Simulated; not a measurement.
## GaP (F-43m): ε0 across the axis, mean against strain, fitted and tested on a withheld row

System: GaP (F-43m), 1 P and 1 Ga in the cell. From the study “GaP (F-43m) under biaxial strain in the (111) plane”.

Method: DFT LDA, scalar-relativistic, plane waves, PAW; PAW set soft_1. Settings shared by all rows: cutoff 420 eV. The PAW files were made for PBE; the program adapts parts of them to the functional of the run, but their partial waves stay those of PBE, an approximation that was not tested in this session. Only the zone centre was solved, so an instability at another wavevector cannot show here.

Stress is positive in compression; energies are extrapolated to zero smearing, and E0 is that at rest; the axis is the normal of the plane; the edges not held and the atoms are relaxed in each cell.

Results; the value marked ? is withheld:

| strain (%) | ε0 across the axis, mean |
| --- | --- |
| -4 | ? |
| -3 | 11.752 |
| -2 | 11.948 |
| -1 | 12.194 |
| 0 | 12.478 |
| 1 | 12.844 |
| 2 | 13.265 |
| 3 | 13.738 |
| 4 | 14.298 |

**Question.** Choose a law, fit it, and give the withheld ε0 across the axis, mean (strain = -4 %).

**Law.** No simple law fixes how ε0 follows the strain; it is smooth while the state stays the same, so a cubic is fitted. In symbols, ε0 = c0 + c1 x + c2 x² + c3 x³, x in %.

**Fit.** Least squares on 8 rows gives c0 = 12.4868, c1 = 0.32532, c2 = 0.029004 and c3 = 6.9949e-4.

```
strain (%)  computed      fit  computed − fit
        -3    11.752  11.7530         -0.0010
        -2    11.948  11.9466          0.0014
        -1    12.194  12.1898          0.0042
         0    12.478  12.4868         -0.0088
         1    12.844  12.8418          0.0022
         2    13.265  13.2591          0.0059
         3    13.738  13.7427         -0.0047
         4    14.298  14.2969          0.0011
```

At zero strain ε0 changes by 2.61 % for each percent of strain.

**Prediction.** At strain = -4 % the law predicts 11.6048. The computed value is 11.604, 0.0008 below the prediction (under 0.1 % of it). The row lies beyond the fitted rows, so this is an extrapolation. The miss is smaller than the rms residual of the fit, 0.0045.

Wall times in the study that this comes from, which may hold more runs than are used here (LDA, GaP, 2 atoms, cutoff 420 eV), all on 4 threads of Intel Xeon 6975P-C (Granite Rapids), shared host:

| run | k-mesh | runs | wall time |
| --- | --- | --- | --- |
| cell relaxation | 8×8×8 | 1 | 2.4 s |
| cell relaxation | 12×12×12 | 9 | 1.4 to 6.9 s each |
| DFPT phonons | 12×12×12 | 9 | 17 to 23 s each |

[Logs are printed without paths, hosts, clocks, repeated set-up lines and the standing remarks that a program may print on its own settings, such as how far it seeks lower states.]

[Hosts, paths, dates, database ids (printed as entryN), source tags and the programs' standing remarks are cut or masked in the printed files.]
